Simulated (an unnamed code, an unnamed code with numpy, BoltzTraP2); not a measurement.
# What limits the mobility in WS2 (Tungstenite), part 2 of 2

Aim: how strongly do carriers in WS2 (Tungstenite) couple to the lattice, and what mobility can be expected? The cell was relaxed beforehand at this level; its volume lies 4.8 % under that of the starting entry.

unnamed code; DFT PBEsol+D4, scalar-relativistic, plane waves, PAW.

So far. Step 4 (Deformation potentials): One per cent more volume, by uniform scaling, moves the gap of 0.79 eV by +23 meV. Step 5 (Linear response at Γ): The ions add only 0.06 to the dielectric constant, as the Born charges are small.

### 6. Polaron and mobility models (continued)

Parabolic valleys; elastic rates added, polar scattering with in-scattering (Rode's ladder). Holes at 300 K, model:

```
n = N_ionised (cm^-3)  mobility (cm²/Vs)  |S| (uV/K)  conductivity (S/cm)  power factor (uW/cm K²)
              1.00e15               1440         984                 0.23                    0.223
              1.00e16               1280         797                 2.05                      1.3
              1.00e17                896         626                 14.4                     5.63
              1.00e18                440         466                 70.5                     15.3
              1.00e19                184         286                  294                     24.1
              1.00e20               86.1         111                 1380                     16.9
```

Isotropic Froehlich model, one effective LO mode; binding, v, w, mass and radius near 0 K, while the mobility takes v and w at 300 K. Polarons, by row:

```
 carrier  Froehlich alpha  alpha hw (meV)  Feynman binding energy (meV)     v     w  model mass v²/w² (band masses)  radius (Å)  Hellwarth mobility at 300 K (cm²/Vs)
electron          0.00507           0.242                         0.243  2.95  2.95                               1         460                                 16000
    hole          0.00563           0.269                          0.27  2.95  2.95                               1         393                                 11800
```

300 K, model. Table of mobility by carriers; values in cm²/Vs:

```
carriers (cm^-3)  electron, mobility  hole, mobility
          1.0e15                3270            1440
          1.0e16                2710            1280
          1.0e17                1630             896
          1.0e18                 665             440
          1.0e19                 259             184
          1.0e20                 178            86.1
```

Models at n = N_ionised = 1e16 cm^-3; no intervalley or optical deformation scattering. The electron mobility by temperature; values in cm²/Vs:

```
temperature (K)  Hellwarth polaron  acoustic  polar optical  impurity  total
            100              3.0e5     21500          1.4e6     12200   5740
            150              65900     11700          2.1e5     19700   5000
            200              32100      7600          74300     27800   4060
            300              16000      4140          24500     45900   2710
            400              11200      2690          14000     65900   1930
            500               8950      1920          10200     87500   1460
            700               6770      1160           7200     1.4e5    939
```

Models at n = N_ionised = 1e16 cm^-3; no intervalley or optical deformation scattering. The hole mobility by temperature; values in cm²/Vs:

```
temperature (K)  Hellwarth polaron  acoustic  polar optical  impurity  total
            100              2.2e5      8530          1.1e6     10700   3450
            150              48700      4640          1.6e5     17300   2680
            200              23700      3020          54800     24600   2050
            300              11800      1640          18100     40700   1280
            400               8270      1070          10400     58500    881
            500               6620       763           7510     77800    652
            700               5000       461           5320     1.2e5    408
```

Formulas: α = (e²/4πε₀ħ)(1/ε∞ − 1/ε₀)√(m/2ħω) with the density-of-states mass of one valley; Feynman's variational v and w at temperature (Ōsaka), with Hellwarth's mobility on the conductivity mass; acoustic rate ∝ D² kT g(E)/C; Brooks–Herring impurities; elastic rates added at each energy, and the polar term solved with its in-scattering on Rode's ladder of energies E ± ħω; hydrogenic level 13.6 eV · m/ε₀² on the conductivity mass. The relaxation-time rows were computed again from the same inputs, since a first pass had left out the in-scattering and read low.

The models took:

| Quantity | Value |
| --- | --- |
| masses from | DFT PBEsol+D4, scalar-relativistic, plane waves, PAW  |
| coupling from | DFT PBEsol+D4, scalar-relativistic, plane waves, PAW  |
| ε∞ | 12.14  |
| ε static | 12.2  |
| LO energy | 47.72 meV, effective (Hellwarth-Biaggio B) |
| longitudinal modulus | 199.2 GPa |
| potential reference | deepest semicore band  |
| electron DOS mass | 0.496 m_e, one valley and band |
| electron conductivity mass | 0.489 m_e |
| electron valleys or bands | 6  |
| electron deformation potential | 4.15 eV (0.5 at least) |
| hole DOS mass | 0.61 m_e, one valley and band |
| hole conductivity mass | 0.596 m_e |
| hole valleys or bands | 1  |
| hole deformation potential | 5.11 eV (0.5 at least) |

### 7. Outcome

| Quantity | Value |
| --- | --- |
| electron polaron | α = 0.00507, binding 0.243 meV, Hellwarth mobility (polar modes) 16000 cm²/Vs at 300 K |
| hole polaron | α = 0.00563, binding 0.27 meV, Hellwarth mobility (polar modes) 11800 cm²/Vs at 300 K |
| electron mobility, model, 300 K, 1e17 cm⁻³ | 1630 cm²/Vs |
| hole mobility, model, 300 K, 1e17 cm⁻³ | 896 cm²/Vs |
| electron hydrogenic level | 44.7 meV, effective-mass donor or acceptor, conductivity mass and static constant |
| electron bohr radius | 13.2 Å |
| hole hydrogenic level | 54.5 meV, effective-mass donor or acceptor, conductivity mass and static constant |
| hole bohr radius | 10.8 Å |
| Fröhlich estimate of the gap shift | -0.5 meV, zero-point, weak-coupling estimate |
| Wannier exciton binding | 24.8, 24.5 meV, with eps_inf and with eps_static |

What this shows: The relaxation-time mobilities include in-scattering, computed again from the inputs after a first pass without it. Both carriers couple weakly to the polar modes (α under 1), and a band picture holds. Two models stand side by side: the polaron model dresses the carrier and counts polar modes alone, while the relaxation-time model keeps the bare mass and adds acoustic and impurity scattering, so their mobilities need not agree. Hellwarth's formula also reads low where kT is well under the phonon energy, by about 3kT/2ħω. For electrons at 300 K and 1e16 cm⁻³ the acoustic scattering limits the model's mobility. For holes at 300 K and 1e16 cm⁻³ the acoustic scattering limits the model's mobility. The pressure coefficient in the table follows from the strain along each axis, since pressure strains this cell unevenly. These are closed-form models on parabolic, isotropic bands, good for trends. They leave out intervalley, optical deformation and piezoelectric scattering, so where polar coupling is weak the mobilities can be several times too high, for holes up to ten times. Semilocal functionals usually give gaps that are too small, and light masses that are too light along with them. Spin–orbit coupling is left out, which can shift and split bands of the heavier elements. In the phonons the dispersion term enters with its coefficients frozen at the resting geometry. Below cubic symmetry pressure strains the axes unequally, so the pressure coefficient is built from the potentials along the axes and differs from −a/B.

Measured cost of this study's runs, whether or not they are used above (unnamed code, PBEsol+D4, WS2, 3 atoms, k-mesh 12×12×12, cutoff 420 eV), all on 2 threads of AMD EPYC 9R45 (Zen 5), shared host:

| run | wall time |
| --- | --- |
| cell relaxation | 7.4 s |
| SCF and states at listed k-points, from a saved state | 4.2 s |
| DFPT phonons | 2.4 min |

[Launcher and loader lines and one remark on files are left out of these logs.]

[Logs are printed without paths, hosts, clocks, repeated set-up lines and the standing remarks that a program may print on its own settings, such as how far it seeks lower states.]

[Hosts, paths, dates, database ids (printed as entryN), source tags and the programs' standing remarks are cut or masked in the printed files.]
